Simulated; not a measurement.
# V_F in BaLiF3 (Pm-3m): charge-transition levels and formation energies

Aim: at which Fermi levels does V_F in BaLiF3 (Pm-3m) change its charge? The model is a cell of 80 host atoms with 1 F taken out.

Method: place-levels on LDA runs: charge-transition levels and formation energies with image-charge correction and potential alignment at the atomic sites.

## (1) Starting point

The cell holds 79 atoms: 16 Ba, 16 Li and 47 F. Cell: a = 10.997 Å, b = 10.997 Å, c = 10.997 Å, α = 60.0°, β = 60.0°, γ = 60.0°. It derives from BaLiF3 (space group Pm-3m). Nearest the centre at fractional (0.500, 0.250, 0.750): Li53 at 1.94 Å, Li14 at 1.94 Å, F57 at 2.75 Å, F59 at 2.75 Å, Ba52 at 2.75 Å, F56 at 2.75 Å, Ba70 at 2.75 Å, F58 at 2.75 Å.

As a file:

```xyz
79
Lattice="0.0000 7.7760 7.7760 7.7760 0.0000 7.7760 7.7760 7.7760 0.0000" Properties=species:S:1:pos:R:3 pbc="T T T"
Ba    0.0000    0.0000    0.0000
Ba    3.8880    3.8880    3.8880
Li    1.9440    1.9440    1.9440
Li    5.8320    5.8320    5.8320
F     3.8880    1.9440    1.9440
F     0.0000    1.9440    1.9440
F     1.9440    1.9440    0.0000
F     1.9440    1.9440    3.8880
F     1.9440    0.0000    1.9440
F     1.9440    3.8880    1.9440
Ba    3.8880    3.8880    0.0000
Ba    7.7760    7.7760    3.8880
Li    5.8320    5.8320    1.9440
Li    9.7200    9.7200    5.8320
F     7.7760    5.8320    1.9440
F     3.8880    5.8320    1.9440
F     5.8320    5.8320    0.0000
F     5.8320    5.8320    3.8880
F     5.8320    3.8880    1.9440
F     5.8320    7.7760    1.9440
Ba    3.8880    0.0000    3.8880
Ba    7.7760    3.8880    7.7760
Li    5.8320    1.9440    5.8320
Li    9.7200    5.8320    9.7200
F     7.7760    1.9440    5.8320
F     3.8880    1.9440    5.8320
F     5.8320    1.9440    3.8880
F     5.8320    1.9440    7.7760
F     5.8320    0.0000    5.8320
F     5.8320    3.8880    5.8320
Ba    7.7760    3.8880    3.8880
Ba   11.6640    7.7760    7.7760
Li    9.7200    5.8320    5.8320
Li   13.6080    9.7200    9.7200
F    11.6640    5.8320    5.8320
F     7.7760    5.8320    5.8320
F     9.7200    5.8320    3.8880
F     9.7200    5.8320    7.7760
F     9.7200    3.8880    5.8320
F     9.7200    7.7760    5.8320
Ba    0.0000    3.8880    3.8880
Ba    3.8880    7.7760    7.7760
Li    1.9440    5.8320    5.8320
Li    5.8320    9.7200    9.7200
F     3.8880    5.8320    5.8320
F     0.0000    5.8320    5.8320
F     1.9440    5.8320    3.8880
F     1.9440    5.8320    7.7760
F     1.9440    3.8880    5.8320
F     1.9440    7.7760    5.8320
Ba    3.8880    7.7760    3.8880
Ba    7.7760   11.6640    7.7760
Li    5.8320    9.7200    5.8320
Li    9.7200   13.6080    9.7200
F     3.8880    9.7200    5.8320
F     5.8320    9.7200    3.8880
F     5.8320    9.7200    7.7760
F     5.8320    7.7760    5.8320
F     5.8320   11.6640    5.8320
Ba    3.8880    3.8880    7.7760
Ba    7.7760    7.7760   11.6640
Li    5.8320    5.8320    9.7200
Li    9.7200    9.7200   13.6080
F     7.7760    5.8320    9.7200
F     3.8880    5.8320    9.7200
F     5.8320    5.8320    7.7760
F     5.8320    5.8320   11.6640
F     5.8320    3.8880    9.7200
F     5.8320    7.7760    9.7200
Ba    7.7760    7.7760    7.7760
Ba   11.6640   11.6640   11.6640
Li    9.7200    9.7200    9.7200
Li   13.6080   13.6080   13.6080
F    11.6640    9.7200    9.7200
F     7.7760    9.7200    9.7200
F     9.7200    9.7200    7.7760
F     9.7200    9.7200   11.6640
F     9.7200    7.7760    9.7200
F     9.7200   11.6640    9.7200
```

Screening for the image-charge correction: ε∞ = 2.74, ε0 = 12.77, computed on the host (DFPT, LDA).

The cell's shortest repeat is 11.0 Å.

## (2) What was run first

A transition level is the Fermi level at which two charge states cost the same, so each charge needs its own total energy, at its own relaxed structure.

The atoms start from small random displacements, which break the site symmetry. Forces are taken at one point at (¼, ¼, ¼). The cell holds 1 electron more than the neutral one, with a uniform background that keeps it neutral on the whole.

One state's input; the others differ in charge, spin, start and seed, and in occupations where the table says so.

Contents of qm1.relax/input.yaml:

```yaml
crystal:
  lattice:
    - [0.0, 3.88799161, 3.88799161]
    - [3.88799161, 0.0, 3.88799161]
    - [3.88799161, 3.88799161, 0.0]
  atoms:
    - { symbol: Ba, position: [0.0, 0.0, 0.0] }
    - { symbol: Ba, position: [0.5, 0.5, 0.5] }
    - { symbol: Li, position: [0.25, 0.25, 0.25] }
    - { symbol: Li, position: [0.75, 0.75, 0.75] }
    - { symbol: F, position: [0.0, 0.5, 0.5] }
    - { symbol: F, position: [0.5, 0.0, 0.0] }
    - { symbol: F, position: [0.0, 0.0, 0.5] }
    - { symbol: F, position: [0.5, 0.5, 0.0] }
    - { symbol: F, position: [0.0, 0.5, 0.0] }
    - { symbol: F, position: [0.5, 0.0, 0.5] }
  supercell: [2, 2, 2]
  defects: [{ vacancy: 54 }]
total_charge: -1
basis:
  ecutwfc: 420
  xc_grid: 2
hamiltonian:
  xc: lda
kpoints:
  mp_grid: { grid: [1, 1, 1], shift: [0.25, 0.25, 0.25] }
scf:
  occupations: { method: fixed }
  max_iter: 80
output:
  forces: true
  charged_corrections: { epsilon: 2.74, static_epsilon: 12.77 }
relax:
  f_tol: 0.01
  max_steps: 80
  random_displacement: { seed: 1656 }
checkpoint:
  write: "../qm1.relax.run"
  compress: false
  write_wavefunctions: true
  write_every: 100000
```

Command:

```
dft run input.yaml --threads 4 --pin off --max-ram 6594MiB --backend cpu --events-out ev --progress --plain --runs-dir out
```

The run of this state that the levels use, under LDA:

Contents of qm1.point/input.yaml:

```yaml
crystal:
  checkpoint: "../qm1.relax.run"
  host: checkpoint
total_charge: -1
basis:
  ecutwfc: 420
  xc_grid: 2
hamiltonian:
  xc: lda
kpoints:
  mp_grid: { grid: [1, 1, 1], shift: [0.25, 0.25, 0.25] }
scf:
  occupations: { method: fixed }
  max_iter: 80
output:
  forces: true
  eigenvalues: true
  charged_corrections:
    epsilon: 2.74
    static_epsilon: 12.77
    defect_position: [0.5, 0.25, 0.75]
  eigenstates: { localisation: true }
  populations: true
  band_densities: [{ bands: [v1, v1] }, { bands: [c1, c1] }]
  write_density: true
  write_potential: true
  volumetric_format: npy
  elf: true
checkpoint:
  write: "../qm1.point.run"
  compress: false
  write_wavefunctions: false
  write_every: 100000
```

Command:

```
dft run input.yaml --threads 4 --pin off --max-ram 6594MiB --backend cpu --events-out ev --progress --plain --runs-dir out
```

Relaxations under LDA at one point at (¼, ¼, ¼); times on 4 threads of Arm Neoverse V1, shared host:

```
charge  moment (μB)  occupations    outcome  steps  largest displacement against the far atoms (Å)     time
    −1            0        fixed  converged      6                                            0.05  1.9 min
     0            1        fixed  converged      7                                            0.08  3.8 min
    +1            0        fixed  converged      5                                            0.16     91 s
```

Single points under LDA at one point at (¼, ¼, ¼); times on 4 threads of Arm Neoverse V1, shared host:

```csv
charge,moment (μB),occupations,outcome,time
−1,0,fixed,converged,42 s
0,1,fixed,converged,87 s
+1,0,fixed,converged,37 s
```

Distances (Å) from the ideal centre to the nearest atoms after relaxation with LDA:

| charge | moment (μB) | 1. | 2. | 3. | 4. | 5. | 6. |
| --- | --- | --- | --- | --- | --- | --- | --- |
| −1 | 0 | Li 1.93 | Li 1.93 | Ba 2.70 | Ba 2.70 | Ba 2.71 | Ba 2.71 |
| 0 | 1 | Li 2.02 | Li 2.02 | F 2.73 | F 2.74 | F 2.74 | F 2.74 |
| +1 | 0 | Li 2.09 | Li 2.11 | F 2.61 | F 2.61 | F 2.61 | F 2.62 |

## (3) Levels against the band edges, LDA

A charged cell interacts with its images and the background, and its potential has another zero than the host's. place-levels removes the first by a point-charge model, screened by the static dielectric constant since the ions have relaxed around the charge, and the second by comparing potentials at atoms far from the defect.

The host is a run of the defect-free crystal in the same cutoffs, grids and k-points, so that basis and sampling errors cancel in part in the differences. Chemical potentials are energies per atom of F (F2 molecule), run with the same functional and cutoff.

Contents of levels.point.yaml:

```yaml
host:
  run: host.point.run
states: [qm1.point.run, q0_M1.point.run, qp1.point.run]
geometry_from:
  qm1.point.run: qm1.relax.run
  q0_M1.point.run: q0_M1.relax.run
  qp1.point.run: qp1.relax.run
chemical_potentials:
  F:
    energy: -790.693682
    dataset: <sha256 of the dataset>
```

Command:

```
dft place-levels levels.point.yaml -- --threads 4 --pin off --max-ram 6594MiB
```

Wall time 11 s (4 threads of Arm Neoverse V1, shared host).

What does the calculation give for the gap of the host, level (plus 1/0) and level (0/minus 1)?

Of the charges placed (−1, 0 and +1), the lowest changes at 5.83 eV (+1/0) and 6.56 eV (0/−1) above the valence top, in a gap of 6.66 eV. (0/−1) lies nearer to a band edge than the share of the finite-size correction in it (0.24 eV), and that correction holds for a localised charge alone. (0/−1) lies 0.10 eV from a band edge, less than the doubt on such levels.

* gap of the host: 6.66 eV (LDA)
* level (plus 1/0): 5.83 eV above the valence top
* level (0/minus 1): 6.56 eV above the valence top
* lowest of the charges placed, just above the valence top (0.02 eV): +1
* lowest of the charges placed, just below the conduction bottom (0.02 eV): −1
* lowest formation energy at mid-gap of the charges run, elemental references: 4.46 eV

Charges above +1 and below −1 were not placed, so these runs say nothing of levels that involve them. States placed: +1 at 0 μB; 0 at 1 μB; −1 at 0 μB. Other spin states or structures, where not listed, weren't placed. Charge −1 ran without spin polarisation alone, with filled and empty levels under 1 eV apart; a triplet, if lower, would move its levels. The program doubts the alignment of potentials for at least one state, a sign that the cell is small. Keep in mind: one k-point off the zone centre stands for the whole zone; LDA makes the gap too small and tends to spread out bound carriers; where a gas molecule sets a chemical potential or the host's formation energy, its binding is uncorrected; spin–orbit coupling, which can matter with heavy atoms, is left out.

[Logs are printed without paths, hosts, clocks, repeated set-up lines and the standing remarks that a program may print on its own settings, such as how far it seeks lower states.]

[Hosts, paths, dates, database ids (printed as entryN), source tags and the programs' standing remarks are cut or masked in the printed files.]

[Where a table of states has a column of steps, it counts the stored structures, which are thinned; the runs took as many ionic steps or more.]

[A defect's name tells the site on which it was built; relaxed atoms can leave that site.]

[For some hosts the program warned that the k-mesh of the response run may be too coarse for force constants and the static dielectric constant; such warnings are not shown here.]
